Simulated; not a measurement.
# From PBE to G0W0: Cu2SO4 (layers cut from the bulk crystal), part 2 of 2

How far does one-shot GW move the PBE gap of Cu2SO4 (layers cut from the bulk crystal)?

PBE, then G0W0 on it, plane waves, PAW. Known limits of the many-body steps: finite bands, screening cutoff and k mesh; no spin-orbit coupling in G0W0; d shells not analysed; screening cutoff under 40 eV in some runs; crude mesh.

So far. Step 2 (Bands along the symmetry lines): Over mesh and path the gap is 2.098 eV, from k = (0.500, 0.000, 0.000) to k = Γ. The least direct gap found is 2.380 eV, at k = Γ. The program's warnings for this run: near symmetry operations not taken; xc potential rough in thin density. Step 3 (One-shot GW): Over all 6 irreducible mesh points the G0W0 gap is 4.964 eV, from k = (-0.500, 0.000, 0.000) to k = Γ. The PBE gap of this run on the mesh is 2.099 eV.

In doubt: one-shot GW on d or f shells is unsure (step 3), so the values of those runs are not to be relied on.

**4. Spin-orbit coupling in PBE**

This run has two-component orbitals with spin-orbit coupling.

This step: DFT, PBE with spin-orbit coupling, plane waves, PAW.

input.yaml

```yaml
crystal:
  lattice:
    - [5.799407734, 0.0114263167, 0.0]
    - [-1.7570961877, 4.1469332413, 0.0]
    - [0.0, 0.0, 26.8]
  atoms:
    - { symbol: O, position: [0.7236074709, 0.551295545, 0.4664803265] }
    - { symbol: O, position: [0.0400105291, 0.330513455, 0.4664803265] }
    - { symbol: Cu, position: [0.381809, 0.4409045, 0.4728832445] }
    - { symbol: S, position: [0.881809, 0.4409045, 0.4999999081] }
    - { symbol: Cu, position: [0.381809, 0.9409045, 0.5271190773] }
    - { symbol: O, position: [0.0400086704, 0.7095060197, 0.5335196735] }
    - { symbol: O, position: [0.7236093296, 0.1723029803, 0.5335196735] }
  periodic: [true, true, false]
kpoints:
  mp_grid: { grid: [4, 6, 1] }
  band_path:
    path: [[0.0, 0.0, 0.0], [0.5, 0.0, 0.0], [0.5, 0.5, 0.0], [0.0, 0.5, 0.0]]
    npoints: 1
hamiltonian:
  xc: pbe
scf:
  occupations: { method: fixed }
  n_extra_bands: 12
magnetization:
  noncollinear: true
  spin_orbit: true
output:
  eigenvalues: true
  write_density: true
  write_potential: true
  elf: true
  volumetric_format: npy
```

The run is started by

```
dft run input.yaml --threads 4 --pin off --max-ram 17510MiB --backend cpu --events-out ev --progress --plain --runs-dir out
```

Numbers of over 12 decimals in the logs are rounded to 6 here.

Output:

```text
[...]
non-collinear run that drives no moment, with spin-orbit: no starting moment large enough to seed its density (crystal.atoms[].spin), no starting occupations that ask for one, no magnetisation constraint and no magnetic field, so the semilocal B_xc is pinned to zero
Crystal: 7 atoms, lattice volume = 645.072 Å³
Basis set: ecut = 420 eV, 12667 PW (Γ)
Bands: 80, of which v1, the nominal top of the filled ones, is band 68 counted from 1 (67 counted from 0)
Symmetry: 2 space group operations + 2 with time reversal
[...]
k-points: 14 of 24
Projection manifold: j_resolved (fully-relativistic pseudo-atomic orbitals)
[...]
SCF iter   1: F=—  HF=-16424.924023 eV  |F-HF|=—  |Δ(HF+E_count)|=         —  Δρ=6.71e-2  dr2=2.39e1  dr2_m=0.00e0 (ungated)  ethr=3.10e-3  |M|=0.00e0 ∫|m|=0.00e0 μB  |m|>n=0.0e0 m-floor=0.0e0 τ_xc=0.0e0  β_m=0.30  ⟨swp⟩=10.1  Hψ=5798  notcnv=0  defer=120
[...]
spin=Noncollinear: Resta preconditioning applied to the charge; magnetization (m_x, m_y, m_z) channels mix plain (no charge-response kernel on spin).
SCF iter   2: F=—  HF=-16419.660371 eV  |F-HF|=—  |Δ(HF+E_count)|=    5.26e0  Δρ=2.59e-2  dr2=2.68e0  dr2_m=0.00e0 (ungated)  ethr=3.10e-3  |M|=0.00e0 ∫|m|=0.00e0 μB  |m|>n=0.0e0 m-floor=0.0e0 τ_xc=0.0e0  β_m=0.31  ⟨swp⟩=4.9  Hψ=2866  notcnv=0  defer=112
[...]
SCF iter  13: F=-16418.816658 eV  HF=-16418.816658 eV  |F-HF|=6.32e-9  |Δ(HF+E_count)|=   2.44e-8  Δρ=1.44e-6  dr2=9.82e-9  dr2_m=0.00e0 (ungated)  ethr=1.47e-10  |M|=0.00e0 ∫|m|=0.00e0 μB  |m|>n=0.0e0 m-floor=0.0e0 τ_xc=0.0e0  ⟨swp⟩=1.8  Hψ=2866  notcnv=0
SCF 1 converged in 13 iterations: F = -16418.816658 eV  dr2 = 9.82e-9
[...]
SCF converged after 13 iterations
Magnetization: |M| = 0.0000 μB,  M = (+0.0000, +0.0000, +0.0000) μB
Absolute magnetization: 0.0000 μB (∫|m|)
  site 0: m = (+0.0000, +0.0000, +0.0000) μB, |m| = 0.0000 μB  (R = 0.62 Å)
  site 1: m = (+0.0000, +0.0000, +0.0000) μB, |m| = 0.0000 μB  (R = 0.62 Å)
  site 2: m = (+0.0000, +0.0000, +0.0000) μB, |m| = 0.0000 μB  (R = 0.77 Å)
  site 3: m = (+0.0000, +0.0000, +0.0000) μB, |m| = 0.0000 μB  (R = 0.62 Å)
  site 4: m = (+0.0000, +0.0000, +0.0000) μB, |m| = 0.0000 μB  (R = 0.77 Å)
  site 5: m = (+0.0000, +0.0000, +0.0000) μB, |m| = 0.0000 μB  (R = 0.62 Å)
  site 6: m = (+0.0000, +0.0000, +0.0000) μB, |m| = 0.0000 μB  (R = 0.62 Å)
Free energy (F): -16418.816658 eV
[...]
Internal energy: -16418.816658 eV  (E = F + TS)
E sigma→0 (E₀):  -16418.816658 eV
Fermi energy:    -5.411228 eV
[...]
--- Band table (eV; the first three rows and the last of 14) ---
  k-point 0: bands = [... 64 lower, -6.3624, -6.3624, -5.6897, -5.6897, -3.3192, -3.3192, -1.6423 (-1.6423°), -1.6423 (-1.6423°), ... 8 higher]
  k-point 1: bands = [... 64 lower, -6.3083, -6.2561, -5.6960, -5.6784, -3.1141, -3.1137, -1.4975 (-1.4975°), -1.4952 (-1.4951°), ... 8 higher]
  k-point 2: bands = [... 64 lower, -6.2038, -6.1786, -5.7723, -5.7414, -2.7036, -2.7005, -1.9085, -1.9002, ... 8 higher]
  k-point 13: bands = [... 64 lower, -6.0428, -6.0428, -5.9956, -5.9956, -2.6385, -2.6385, -2.0912, -2.0912, ... 8 higher]
  ° read free of the cell's end (the report's vacuum.weakly_bound_levels)
[...]
```

Wall time 2.2 min (4 threads of Arm Neoverse V1, shared host); peak memory 3.9 GiB; 8.9 min of CPU time.

This step gave:

- gap: 2.092 eV
- valence top at: X
- conduction bottom at: Γ
- least direct gap: 2.370 eV
- cell height: 26.80 Å
- thickness between outer atoms: 1.797 Å
- ionisation potential (top face): 5.411 eV
- electron affinity (top face): 3.319 eV

Over mesh and listed points the gap is 2.092 eV, from k = (0.500, 0.000, 0.000) to k = Γ. The least direct gap found is 2.370 eV, at k = Γ. PBE+SOC against PBE: 2.092 − 2.098 = −0.006 eV, with the same mesh, set of files (read in its fully relativistic form for the spin-orbit run) and cutoff, and both edges at the same k points. The spin-orbit run sees mesh and listed points alone, so its gap is an upper bound: the coupling can move an edge off these points, the more so as this crystal has no centre of inversion, and the change over the zone, its sign included where it is small, is not known. The program's warnings for this run: near symmetry operations not taken; xc potential rough in thin density.

**5. The runs together**

Each gap is the least one over the points named; times are wall times on shared hosts, not benchmarks. A G0W0 time includes the run's own self-consistent start. Runs with listed points see these and the mesh alone, so an edge that moves elsewhere is missed. Rows marked * are further runs, not shown as steps, whose inputs differ from the G0W0 step on the same start in the columns given; solver thresholds can differ too. Rows marked ? have an edge level that the program doubts. Symmetry makes (0.500, 0.000, 0.000) and (-0.500, 0.000, 0.000) one point.

```csv
level,mesh,"files, cutoff","bands summed, screening",points,gap (eV),valence top,conduction bottom,least direct gap (eV),time
PBE,4×6×1,"soft_2 PAW, 420 eV",-,mesh and path,2.098,"(0.500, 0.000, 0.000)",Γ,2.380,25 s
PBE+SOC,4×6×1,"soft_2 PAW, 420 eV",-,mesh and listed points,2.092,"(0.500, 0.000, 0.000)",Γ,2.370,2.2 min
G0W0@PBE*?,2×4×1,"soft_2 PAW, 420 eV","217, 25 eV",all 6 irreducible mesh points,5.348,"(-0.500, 0.000, 0.000)",Γ,5.713,52 s
G0W0@PBE,2×4×1,"soft_2 PAW, 420 eV","476, 45 eV",all 6 irreducible mesh points,4.964,"(-0.500, 0.000, 0.000)",Γ,5.316,2.9 min
```

**6. Summary of results**

| Item | Value |
| --- | --- |
| PBE gap over mesh and path | 2.098 eV, from k = (0.500, 0.000, 0.000) to k = Γ |
| G0W0@PBE gap over all 6 irreducible mesh points | 4.964 eV, from k = (-0.500, 0.000, 0.000) to k = Γ |
| PBE+SOC gap over mesh and listed points | 2.092 eV |
| GW settings | 2×4×1 mesh, 442 empty bands, screening to 45 eV |
| known limits | finite bands, screening cutoff and k mesh; no spin-orbit coupling in G0W0; d shells not analysed; screening cutoff under 40 eV in some runs; crude mesh |

What this shows: Over all 6 irreducible mesh points the G0W0 gap is 4.964 eV, from k = (-0.500, 0.000, 0.000) to k = Γ. The PBE gap of this run on the mesh is 2.099 eV. The two states that bound the G0W0 gap lie that far apart at the start, so the correction of the gap is 4.964 − 2.099 = +2.865 eV. The valence state moves by −6.819 − (−5.421) = −1.398 eV and the conduction state by −1.856 − (−3.321) = +1.465 eV, on the run's own scale; how far single levels stand from their limit in bands is not shown. Both edges that PBE shows over mesh and path lie at k points where levels were corrected. Levels at other points were not corrected, so a lower G0W0 gap elsewhere in the zone is not ruled out. From 217 bands and 25 eV to 476 bands and 45 eV the gap moves by 4.964 − 5.348 = −0.384 eV; bands and screening cutoff rise together, so their parts are not told apart. Two runs can't test a law of convergence, so the limit is not known. PBE+SOC against PBE: 2.092 − 2.098 = −0.006 eV, with the same mesh, set of files (read in its fully relativistic form for the spin-orbit run) and cutoff, and both edges at the same k points. The spin-orbit run sees mesh and listed points alone, so its gap is an upper bound: the coupling can move an edge off these points, the more so as this crystal has no centre of inversion, and the change over the zone, its sign included where it is small, is not known. What spin-orbit coupling does to the G0W0 levels was not computed, so no sum with the G0W0 gap is formed. For the G0W0 step: the program's warnings for this run: near symmetry operations not taken. The program marks 8 of the 24 corrected levels as in doubt (energies apart), neither edge state among them. For the further run with 217 bands on the 2×4×1 mesh, the program warns: near symmetry operations not taken. The G0W0 runs are scalar-relativistic. One-shot GW is known to converge slowly in bands for compounds with shallow d shells. The cell holds Cu; the filling of the d shell and its place against the gap were not analysed here. No pair of G0W0 runs that differ in the mesh alone is shown (2×4×1 is a supercell whose nearest images lie 12 Å apart), so the error from the mesh is not known here. G0W0 is shown with one set of atomic data (soft_2 PAW), so the error from the files is not known here. A screening cutoff under 40 eV is crude: G0W0@PBE with 217 bands at 25 eV. The 2×4×1 mesh is crude for this cell: the images of its supercell lie only 12 Å apart.

[Paths, hosts, dates, memory and timing lines, banners, echoed tables and standing remarks are left out of the program output.]

[Logs are printed without paths, hosts, clocks, repeated set-up lines and the standing remarks that a program may print on its own settings, such as how far it seeks lower states.]

[Runs of the session that timed out or met a known fault of the program may be left out.]

[Cells called generated may have been cut or substituted from an entry of the Crystallography Open Database or the Materials Project.]

[Hosts, paths, dates, database ids (printed as entryN), source tags and the programs' standing remarks are cut or masked in the printed files.]
